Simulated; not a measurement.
# Lu_Li in LiF (Fm-3m), charge 0

Wanted: the geometry of Lu_Li at charge 0 in LiF (Fm-3m), and the states that it brings. We take a cell of 54 host atoms with 1 Li taken out and 1 Lu put in.

Calculated with an electronic-structure code; plane-wave PAW DFT, PBEsol; relaxation and single points of a defect supercell.

**1. The starting structure**

The cell holds 54 atoms: 26 Li, 27 F and 1 Lu. Cell: a = 8.499 Å, b = 8.499 Å, c = 8.499 Å, α = 60.0°, β = 60.0°, γ = 60.0°. It derives from LiF (space group Fm-3m). Nearest the centre at fractional (0.667, 0.667, 0.333): Lu51 at 0.00 Å, F28 at 2.00 Å, F34 at 2.00 Å, F32 at 2.00 Å, F44 at 2.00 Å, F46 at 2.00 Å, F50 at 2.00 Å, Li13 at 2.83 Å.

Structure file:

```xyz
54
Lattice="0.0000 6.0099 6.0099 6.0099 0.0000 6.0099 6.0099 6.0099 0.0000" Properties=species:S:1:pos:R:3 pbc="T T T"
Li    0.0000    0.0000    0.0000
F     2.0033    2.0033    2.0033
Li    2.0033    2.0033    0.0000
F     4.0066    4.0066    2.0033
Li    4.0066    4.0066    0.0000
F     6.0099    6.0099    2.0033
Li    2.0033    0.0000    2.0033
F     4.0066    2.0033    4.0066
Li    4.0066    2.0033    2.0033
F     6.0099    4.0066    4.0066
Li    6.0099    4.0066    2.0033
F     8.0132    6.0099    4.0066
Li    4.0066    0.0000    4.0066
F     6.0099    2.0033    6.0099
Li    6.0099    2.0033    4.0066
F     8.0132    4.0066    6.0099
Li    8.0132    4.0066    4.0066
F    10.0165    6.0099    6.0099
Li    0.0000    2.0033    2.0033
F     2.0033    4.0066    4.0066
Li    2.0033    4.0066    2.0033
F     4.0066    6.0099    4.0066
Li    4.0066    6.0099    2.0033
F     6.0099    8.0132    4.0066
Li    2.0033    2.0033    4.0066
F     4.0066    4.0066    6.0099
Li    4.0066    4.0066    4.0066
F     6.0099    6.0099    6.0099
Li    6.0099    6.0099    4.0066
F     8.0132    8.0132    6.0099
Li    4.0066    2.0033    6.0099
F     6.0099    4.0066    8.0132
Li    6.0099    4.0066    6.0099
F     8.0132    6.0099    8.0132
Li    8.0132    6.0099    6.0099
F    10.0165    8.0132    8.0132
Li    0.0000    4.0066    4.0066
F     2.0033    6.0099    6.0099
Li    2.0033    6.0099    4.0066
F     4.0066    8.0132    6.0099
Li    4.0066    8.0132    4.0066
F     6.0099   10.0165    6.0099
Li    2.0033    4.0066    6.0099
F     4.0066    6.0099    8.0132
Li    4.0066    6.0099    6.0099
F     6.0099    8.0132    8.0132
Li    6.0099    8.0132    6.0099
F     8.0132   10.0165    8.0132
Li    4.0066    4.0066    8.0132
F     6.0099    6.0099   10.0165
Lu    6.0099    6.0099    8.0132
F     8.0132    8.0132   10.0165
Li    8.0132    8.0132    8.0132
F    10.0165   10.0165   10.0165
```

Known beforehand: the electronic dielectric constant, 2.09, and the static one, 9.46, from a response run on this crystal (DFPT, PBEsol) at that run's own cell.

The cell's shortest repeat is 8.5 Å.

**2. Relaxation, PBEsol**

Each atom starts 0.05 Å or so off its site in a random direction: a symmetric start keeps its symmetry, and would miss off-centre moves and Jahn–Teller distortions. Forces are taken at one point at (¼, ¼, ¼).

File q0.relax/input.yaml:

```yaml
crystal:
  lattice:
    - [0.0, 2.00329385, 2.00329385]
    - [2.00329385, 0.0, 2.00329385]
    - [2.00329385, 2.00329385, 0.0]
  atoms:
    - { symbol: Li, position: [0.0, 0.0, 0.0] }
    - { symbol: F, position: [0.5, 0.5, 0.5] }
  supercell: [3, 3, 3]
  defects: [{ substitution: { at: 50, symbol: Lu } }]
basis:
  ecutwfc: 420
  xc_grid: 2
hamiltonian:
  xc: pbesol
  pseudopotentials: { kind: paw, paw: { folder: soft_1 }, xc_functional: pbe }
kpoints:
  mp_grid: { grid: [1, 1, 1], shift: [0.25, 0.25, 0.25] }
scf:
  occupations: { method: fixed }
  max_iter: 60
output:
  forces: true
  charged_corrections: { epsilon: 2.09, static_epsilon: 9.46 }
relax:
  f_tol: 0.02
  max_steps: 80
  random_displacement: { amplitude: 0.05, seed: 58 }
checkpoint:
  write: "../q0.relax.run"
  compress: false
  write_wavefunctions: true
  write_every: 100000
```

Launch:

```console
$ dft run input.yaml --threads 4 --pin off --max-ram 7536MiB --backend cpu --events-out ev --progress --plain --runs-dir out
```

Numbers of over 12 decimals in the logs are rounded to 6 here.

The log of the run:

```text
[... repeated set-up lines and file paths are left out, and long positions are rounded to six places ...]
Engine: dft, aarch64-unknown-linux-gnu
Pseudopotentials: kind: paw
Pseudopotential: Li, paw, valence charge 3, recommended cutoff 420 eV (normal), soft_1/Li.paw
Pseudopotential: F, paw, valence charge 7, recommended cutoff 420 eV (normal), soft_1/F.paw
Pseudopotential: Lu, paw, valence charge 25, recommended cutoff 420 eV (normal), soft_1/Lu.paw
Functional definition: PBEsol
  exchange = pbesol_x
  correlation = pbesol_c
Crystal: 54 atoms, lattice volume = 434.138 Å³
Basis set: ecut = 420 eV, 8441 PW (Γ), exchange–correlation on 120×120×120 points (8 copies of the dense FFT grid, shifted against one another)
Bands: 200, of which v1, the nominal top of the filled ones, is band 146 counted from 1 (145 counted from 0)
Symmetry: 1 space group operations
k-points: 1
Non-local potential: Li, projectors of the file, l = 0: 3, l = 1: 2, l = 2: 1
Non-local potential: F, projectors of the file, l = 0: 2, l = 1: 2, l = 2: 1
Non-local potential: Lu, projectors of the file, l = 0: 3, l = 1: 2, l = 2: 2, l = 3: 3
PAW form: soft (Blöchl's): semilocal exchange-correlation on the pseudo side does not see the compensation charge
PAW frozen core: F, regenerated for the run's functional, and the local potential with it (the file was generated under x = pbe(κ = 0.804, μ = 0.219515), c = pbe(β = 0.066725))
PAW frozen core: Lu, regenerated for the run's functional, and the local potential with it (the file was generated under x = pbe(κ = 0.804, μ = 0.219515), c = pbe(β = 0.066725))
PAW one-centre angular grid: Li, 110 points (default); XC on 64 Gauss nodes
PAW one-centre angular grid: F, 110 points (default); XC on 64 Gauss nodes
PAW one-centre angular grid: Lu, 590 points (default); XC on 64 Gauss nodes
Initial density: superposition of atomic densities (chi_scale 0.1, normalization cell, long waves kept (reshape's long-wave potential 0.69 eV rms))
Initial wavefunctions: pseudopotential atomic-orbital guess
Functional: x = pbesol(κ = 0.804, μ = 0.123457), c = pbesol(β = 0.046)
SCF iter   1: F=—  HF=-41666.206990 eV  |F-HF|=—  |Δ(HF+E_count)|=         —  Δρ=2.84e-1  dr2=8.81e2  ethr=3.10e-3  ⟨swp⟩=4.0  Hψ=644  notcnv=0  defer=50
preconditioner: auto → Resta (q_TF=auto, 2.554 Å⁻¹)  ε∞=3.1  [insulator: Δε(μ)=0.062 eV  Ē_g=18.285 eV  n_scr=112 (ndim 8)  ℏωp=26.3 eV  f_vac=0.000  ε∞_Penn≈3.1]
SCF iter   2: F=—  HF=-41730.948336 eV  |F-HF|=—  |Δ(HF+E_count)|=    6.47e1  Δρ=7.68e-1  dr2=3.16e3  ethr=3.10e-3  ⟨swp⟩=9.0  Hψ=518  notcnv=0  defer=50  recentre
SCF iter   3: F=—  HF=-41617.977490 eV  |F-HF|=—  |Δ(HF+E_count)|=    1.13e2  Δρ=1.56e-1  dr2=1.27e2  ethr=3.10e-3  ⟨swp⟩=3.0  Hψ=480  notcnv=0  defer=52
SCF iter   4: F=—  HF=-41596.779106 eV  |F-HF|=—  |Δ(HF+E_count)|=    2.12e1  Δρ=1.15e-1  dr2=6.11e1  ethr=3.10e-3  ⟨swp⟩=3.0  Hψ=361  notcnv=0  defer=52
SCF iter   5: F=—  HF=-41582.638332 eV  |F-HF|=—  |Δ(HF+E_count)|=    1.41e1  Δρ=7.68e-2  dr2=2.44e1  ethr=3.10e-3  ⟨swp⟩=3.0  Hψ=363  notcnv=0  defer=51
SCF iter   6: F=—  HF=-41576.949286 eV  |F-HF|=—  |Δ(HF+E_count)|=    5.69e0  Δρ=3.93e-2  dr2=3.24e0  ethr=3.10e-3  ⟨swp⟩=3.0  Hψ=361  notcnv=0  defer=51
SCF iter   7: F=—  HF=-41576.177397 eV  |F-HF|=—  |Δ(HF+E_count)|=   7.72e-1  Δρ=2.81e-2  dr2=2.27e0  ethr=1.11e-3  ⟨swp⟩=2.0  Hψ=357  notcnv=0  defer=51
SCF iter   8: F=—  HF=-41575.682003 eV  |F-HF|=—  |Δ(HF+E_count)|=   4.95e-1  Δρ=1.33e-2  dr2=9.50e-1  ethr=7.78e-4  ⟨swp⟩=3.0  Hψ=310  notcnv=0  defer=51
SCF iter   9: F=—  HF=-41575.593862 eV  |F-HF|=—  |Δ(HF+E_count)|=   8.81e-2  Δρ=1.01e-2  dr2=6.10e-1  ethr=3.25e-4  ⟨swp⟩=2.0  Hψ=153  notcnv=0  defer=52
SCF iter  10: F=—  HF=-41575.460671 eV  |F-HF|=—  |Δ(HF+E_count)|=   1.33e-1  Δρ=3.14e-3  dr2=6.39e-2  ethr=2.09e-4  ⟨swp⟩=4.0  Hψ=304  notcnv=0  defer=52
SCF iter  11: F=—  HF=-41575.454595 eV  |F-HF|=—  |Δ(HF+E_count)|=   6.08e-3  Δρ=3.79e-3  dr2=6.57e-2  ethr=2.19e-5  ⟨swp⟩=3.0  Hψ=359  notcnv=0  defer=52
SCF iter  12: F=—  HF=-41575.445353 eV  |F-HF|=—  |Δ(HF+E_count)|=   9.24e-3  Δρ=2.21e-3  dr2=2.24e-2  ethr=2.19e-5  ⟨swp⟩=3.0  Hψ=300  notcnv=0  defer=52
SCF iter  13: F=—  HF=-41575.442696 eV  |F-HF|=—  |Δ(HF+E_count)|=   2.66e-3  Δρ=1.37e-3  dr2=1.37e-2  ethr=7.68e-6  ⟨swp⟩=2.0  Hψ=356  notcnv=0  defer=52
SCF iter  14: F=—  HF=-41575.441269 eV  |F-HF|=—  |Δ(HF+E_count)|=   1.43e-3  Δρ=3.63e-4  dr2=8.31e-4  ethr=4.71e-6  ⟨swp⟩=3.0  Hψ=154  notcnv=0  defer=52
SCF iter  15: F=—  HF=-41575.441728 eV  |F-HF|=—  |Δ(HF+E_count)|=   4.59e-4  Δρ=2.81e-4  dr2=3.96e-4  ethr=2.85e-7  ⟨swp⟩=2.0  Hψ=296  notcnv=0  defer=52
SCF iter  16: F=—  HF=-41575.441679 eV  |F-HF|=—  |Δ(HF+E_count)|=   4.87e-5  Δρ=6.93e-5  dr2=1.96e-5  ethr=1.36e-7  ⟨swp⟩=2.0  Hψ=238  notcnv=0  defer=52
SCF iter  17: F=-41575.441675 eV  HF=-41575.441678 eV  |F-HF|=2.66e-6  |Δ(HF+E_count)|=   1.23e-6  Δρ=2.75e-5  dr2=3.84e-6  ethr=3.42e-9  ⟨swp⟩=5.0  Hψ=616  notcnv=0
SCF 1 converged in 17 iterations: F = -41575.441675 eV  dr2 = 3.84e-6
  greatest PAW one-centre occupation: 1.000 electrons in one spin orbital (limit 2), on the Li atom at site 32 (counted from 0), in its partial waves of l = 0
relax step   1: F+E_penalty+E_count = -41575.44167542 eV  Δ(F+E_penalty+E_count) = +0.000e0 eV  max|allowed force component| = 3.319e0 eV/Å  Δτ_max = 0.0000 Å  (17 SCF iters, dr2 threshold 1.00e-5 eV, accepted)
[... the SCF cycles and remarks between the steps are left out from here to the last step ...]
relax step   2: F+E_penalty+E_count = -41577.98289631 eV  Δ(F+E_penalty+E_count) = -2.541e0 eV  max|allowed force component| = 1.476e0 eV/Å  Δτ_max = 0.1448 Å  (7 SCF iters, dr2 threshold 1.00e-4 eV, accepted)
relax step   3: F+E_penalty+E_count = -41579.08513579 eV  Δ(F+E_penalty+E_count) = -1.102e0 eV  max|allowed force component| = 4.278e-1 eV/Å  Δτ_max = 0.1957 Å  (7 SCF iters, dr2 threshold 1.00e-4 eV, accepted)
relax step   4: F+E_penalty+E_count = -41579.26473064 eV  Δ(F+E_penalty+E_count) = -1.796e-1 eV  max|allowed force component| = 2.439e-1 eV/Å  Δτ_max = 0.0586 Å  (7 SCF iters, dr2 threshold 1.54e-5 eV, accepted)
relax step   5: F+E_penalty+E_count = -41579.33143539 eV  Δ(F+E_penalty+E_count) = -6.670e-2 eV  max|allowed force component| = 6.737e-1 eV/Å  Δτ_max = 0.2000 Å  (8 SCF iters, dr2 threshold 4.99e-6 eV, accepted)
relax step   6: F+E_penalty+E_count = -41579.43886418 eV  Δ(F+E_penalty+E_count) = -1.074e-1 eV  max|allowed force component| = 2.495e-1 eV/Å  Δτ_max = 0.0532 Å  (6 SCF iters, dr2 threshold 1.00e-4 eV, accepted)
relax step   7: F+E_penalty+E_count = -41579.24434007 eV  Δ(F+E_penalty+E_count) = +1.945e-1 eV  max|allowed force component| = 1.161e0 eV/Å  Δτ_max = 0.1428 Å  (8 SCF iters, dr2 threshold 8.53e-6 eV, rejected (line search))
relax step   8: F+E_penalty+E_count = -41579.51420350 eV  Δ(F+E_penalty+E_count) = -7.534e-2 eV  max|allowed force component| = 1.460e-1 eV/Å  Δτ_max = 0.0697 Å  (10 SCF iters, accepted)
relax step   9: F+E_penalty+E_count = -41579.54917002 eV  Δ(F+E_penalty+E_count) = -3.497e-2 eV  max|allowed force component| = 9.423e-2 eV/Å  Δτ_max = 0.1000 Å  (8 SCF iters, dr2 threshold 2.92e-6 eV, accepted)
relax step  10: F+E_penalty+E_count = -41579.55854668 eV  Δ(F+E_penalty+E_count) = -9.377e-3 eV  max|allowed force component| = 5.798e-2 eV/Å  Δτ_max = 0.0476 Å  (8 SCF iters, dr2 threshold 3.04e-6 eV, accepted)
relax step  11: F+E_penalty+E_count = -41579.56168402 eV  Δ(F+E_penalty+E_count) = -3.137e-3 eV  max|allowed force component| = 6.892e-2 eV/Å  Δτ_max = 0.0464 Å  (8 SCF iters, dr2 threshold 1.27e-6 eV, accepted)
relax step  12: F+E_penalty+E_count = -41579.56906799 eV  Δ(F+E_penalty+E_count) = -7.384e-3 eV  max|allowed force component| = 1.391e-1 eV/Å  Δτ_max = 0.0836 Å  (10 SCF iters, dr2 threshold 1.80e-6 eV, accepted)
relax step  13: F+E_penalty+E_count = -41579.57475477 eV  Δ(F+E_penalty+E_count) = -5.687e-3 eV  max|allowed force component| = 1.065e-1 eV/Å  Δτ_max = 0.0294 Å  (6 SCF iters, dr2 threshold 1.93e-5 eV, accepted)
relax step  14: F+E_penalty+E_count = -41579.57501962 eV  Δ(F+E_penalty+E_count) = -2.649e-4 eV  max|allowed force component| = 1.110e-1 eV/Å  Δτ_max = 0.0352 Å  (7 SCF iters, dr2 threshold 6.66e-6 eV, accepted)
relax step  15: F+E_penalty+E_count = -41579.57998479 eV  Δ(F+E_penalty+E_count) = -4.965e-3 eV  max|allowed force component| = 5.046e-2 eV/Å  Δτ_max = 0.0479 Å  (7 SCF iters, dr2 threshold 7.23e-6 eV, accepted)
relax step  16: F+E_penalty+E_count = -41579.58044818 eV  Δ(F+E_penalty+E_count) = -4.634e-4 eV  max|allowed force component| = 6.852e-2 eV/Å  Δτ_max = 0.0347 Å  (8 SCF iters, dr2 threshold 5.26e-7 eV, accepted)
relax step  17: F+E_penalty+E_count = -41579.58222170 eV  Δ(F+E_penalty+E_count) = -1.774e-3 eV  max|allowed force component| = 2.964e-2 eV/Å  Δτ_max = 0.0281 Å  (8 SCF iters, dr2 threshold 9.71e-7 eV, accepted)
relax step  18: F+E_penalty+E_count = -41579.58020096 eV  Δ(F+E_penalty+E_count) = +2.021e-3 eV  max|allowed force component| = 9.360e-2 eV/Å  Δτ_max = 0.0232 Å  (8 SCF iters, rejected (line search))
relax step  19: F+E_penalty+E_count = -41579.58323585 eV  Δ(F+E_penalty+E_count) = -1.014e-3 eV  max|allowed force component| = 2.383e-2 eV/Å  Δτ_max = 0.0111 Å  (8 SCF iters, accepted)
SCF iter   1: F=—  HF=-41579.583184 eV  |F-HF|=—  |Δ(HF+E_count)|=         —  Δρ=5.79e-4  dr2=1.09e-3  ethr=1.03e-6  ⟨swp⟩=5.0  Hψ=405  notcnv=0  defer=52
SCF iter   2: F=—  HF=-41579.582862 eV  |F-HF|=—  |Δ(HF+E_count)|=   3.22e-4  Δρ=1.28e-4  dr2=5.50e-5  ethr=3.72e-7  ⟨swp⟩=2.0  Hψ=356  notcnv=0  defer=52
SCF iter   3: F=—  HF=-41579.583297 eV  |F-HF|=—  |Δ(HF+E_count)|=   4.34e-4  Δρ=7.19e-5  dr2=8.22e-6  ethr=1.88e-8  ⟨swp⟩=2.0  Hψ=299  notcnv=0  defer=50
SCF iter   4: F=—  HF=-41579.583309 eV  |F-HF|=—  |Δ(HF+E_count)|=   1.25e-5  Δρ=6.40e-5  dr2=9.35e-6  ethr=2.82e-9  ⟨swp⟩=3.0  Hψ=300  notcnv=0  defer=52
SCF iter   5: F=—  HF=-41579.583306 eV  |F-HF|=—  |Δ(HF+E_count)|=   3.11e-6  Δρ=1.34e-5  dr2=4.35e-7  ethr=2.82e-9  ⟨swp⟩=2.0  Hψ=297  notcnv=0  defer=52
SCF iter   6: F=-41579.583306 eV  HF=-41579.583306 eV  |F-HF|=1.93e-8  |Δ(HF+E_count)|=   1.56e-7  Δρ=2.84e-6  dr2=5.15e-8  ethr=3.42e-11  ⟨swp⟩=4.0  Hψ=642  notcnv=0
SCF 20 converged in 6 iterations: F = -41579.583306 eV  dr2 = 5.15e-8
relax step  20: F+E_penalty+E_count = -41579.58330589 eV  Δ(F+E_penalty+E_count) = -7.004e-5 eV  max|allowed force component| = 9.995e-3 eV/Å  Δτ_max = 0.0022 Å  (6 SCF iters, accepted)
NSCF: frozen V_eff on 1 k-points
the band table was solved once a step of the walk had ended and its energy, with any forces and stress, was formed, with the checks that follow a solve (926 applications of the Hamiltonian). They found nothing against the state; [...]
SCF converged after 6 iterations
Free energy (F): -41579.583306 eV
Harris-Foulkes:  -41579.583306 eV  (|F-HF|=1.93e-8)
Internal energy: -41579.583306 eV  (E = F + TS)
E sigma→0 (E₀):  -41579.583306 eV
Fermi energy:    9.355334 eV
--- Per-component energies (eV) ---
  E_band       = -2993.436320
  E_kinetic    = 6250.027381
  E_local      = -25501.566390  (includes V_loc(G=0)·N_el)
  E_nonlocal   = 2551.205233
  E_hartree    = 9538.045017
  E_xc         = -2521.247720
  E_vxc        = -3243.220016  (∫ρ·V_xc dr)
  E_paw        = -13246.062670  (= ΣΔE_a)
  E_vpaw       = -2125.994779  (= ΣTr[D̂ρ^β])
  E_aug_tail   = 0.025733  (compensation charges beyond the density's cutoff)
  E_ewald      = -18652.347726
  E_core_change = 2.337836  (= ΣΔE_core)
  E_smearing   = -0.000000  (= −TS)
  E_closure    = 0.000000  (closes the sum)
  Σ components = -41579.583306   (vs F -41579.583306, Δ=0.00e0)
--- Forces (eV/Å), atoms counted from 1 ---
  atom   1  Li    -0.00028563    -0.00089555     0.00024621
  atom   2  F     -0.00052390     0.00003137    -0.00014146
  [... 25 atoms left out ...]
  atom  28  F      0.00112359     0.00084488     0.00332067
  [... 3 atoms left out ...]
  atom  32  F      0.00118707     0.00073050    -0.00214882
  [... 1 atom left out ...]
  atom  34  F     -0.00155919    -0.00223053     0.00138607
  atom  35  Li     0.00004883     0.00015635    -0.00153258
  [... 8 atoms left out ...]
  atom  44  F      0.00175018    -0.00241002     0.00254586
  [... 1 atom left out ...]
  atom  46  F     -0.00096047    -0.00207179    -0.00014464
  atom  47  Li    -0.00052331    -0.00045962     0.00050811
  [... 2 atoms left out ...]
  atom  50  F      0.00240701     0.00382142     0.00249820
  atom  51  Lu    -0.00998733    -0.00559348    -0.00356630
  [... 1 atom left out ...]
  atom  53  Li     0.00146122     0.00176715     0.00029611
  [... 1 atom left out ...]
  max |Σ_I F_I| component: 4.99e-4 eV/Å
--- Band table (eV) ---
  k-point 0: bands = ["-48.3265", "-38.4257", "-38.4084", "-38.4019", [... 192 left out ...] "19.1314", "19.3934", "19.4345", "19.6273"]
--- Relaxed structure (20 steps of the walk, 18 accepted, 0 SCFs on fresh bases) ---
  F+E_penalty+E_count = -41579.58330589 eV   max|allowed force component| = 9.995e-3 eV/Å
  atoms:
    - { symbol: Li, position: [-0.000835, -0.000358, 0.006283] }
    - { symbol: F, position: [0.167459, 0.167825, 0.167003] }
    [... 25 atoms left out ...]
    - { symbol: F, position: [0.487364, 0.487873, 0.493546] }
    [... 3 atoms left out ...]
    - { symbol: F, position: [0.437417, 0.844565, 0.206546] }
    [... 1 atom left out ...]
    - { symbol: F, position: [0.487620, 0.865488, 0.493967] }
    - { symbol: Li, position: [0.327896, 0.667899, 0.670721] }
    [... 8 atoms left out ...]
    - { symbol: F, position: [0.844008, 0.437184, 0.207205] }
    [... 1 atom left out ...]
    - { symbol: F, position: [0.865275, 0.488079, 0.493851] }
    - { symbol: Li, position: [0.667415, 0.328097, 0.670911] }
    [... 2 atoms left out ...]
    - { symbol: F, position: [0.844895, 0.845658, 0.209914] }
    - { symbol: Lu, position: [0.677419, 0.677489, 0.303707] }
    [... 1 atom left out ...]
    - { symbol: Li, position: [0.667561, 0.667970, 0.670748] }
    [... 1 atom left out ...]
```

Wall time 94 s (4 threads of Arm Neoverse V1, shared host); peak memory 0.87 GiB; 5.8 min of CPU time.

Relaxation path:

```csv
step,energy less that of the first step (eV),largest force component (eV/Å)
1,0.0000,3.3187
2,-2.5412,1.4763
3,-3.6435,0.4278
4,-3.8231,0.2439
5,-3.8898,0.6737
6,-3.9972,0.2495
7,-3.8027,1.1613
8,-4.0725,0.1460
9,-4.1075,0.0942
10,-4.1169,0.0580
11,-4.1200,0.0689
12,-4.1274,0.1391
13,-4.1331,0.1065
14,-4.1333,0.1110
15,-4.1383,0.0505
16,-4.1388,0.0685
17,-4.1405,0.0296
18,-4.1385,0.0936
19,-4.1416,0.0238
20,-4.1416,0.0100
```

Relaxation steps 7, 18 were tried and not accepted.

The atoms that moved most (Å, from the sites as typed, ahead of the random displacement, the mean shift of all atoms taken out):

```csv
atom,dx,dy,dz,length
F50,0.329,0.327,0.140,0.485
F44,-0.139,0.306,-0.317,0.462
F32,0.302,-0.139,-0.312,0.456
F54,-0.169,-0.168,0.175,0.296
Li13,-0.148,-0.166,0.150,0.268
Li37,-0.161,-0.147,0.149,0.264
Li49,-0.140,-0.140,0.152,0.250
F28,-0.117,-0.117,-0.153,0.225
```

The largest force component ends at 0.0100 eV/Å, within the tolerance of 0.02 eV/Å. The energy fell by 4.14 eV, counted from the randomly displaced start.

Neighbours of Lu51 at the end:

```csv
atom,distance (Å)
F50,2.113
F44,2.114
F32,2.115
F46,2.272
F34,2.273
F28,2.282
Li49,2.866
Li37,2.872
Li13,2.872
```

(Continued in part 2 of 2.)

[Logs are printed without paths, hosts, clocks, repeated set-up lines and the standing remarks that a program may print on its own settings, such as how far it seeks lower states.]

[Hosts, paths, dates, database ids (printed as entryN), source tags and the programs' standing remarks are cut or masked in the printed files.]

[A defect's name tells the site on which it was built; relaxed atoms can leave that site.]

[For some hosts the program warned that the k-mesh of the response run may be too coarse for force constants and the static dielectric constant; such warnings are not shown here.]
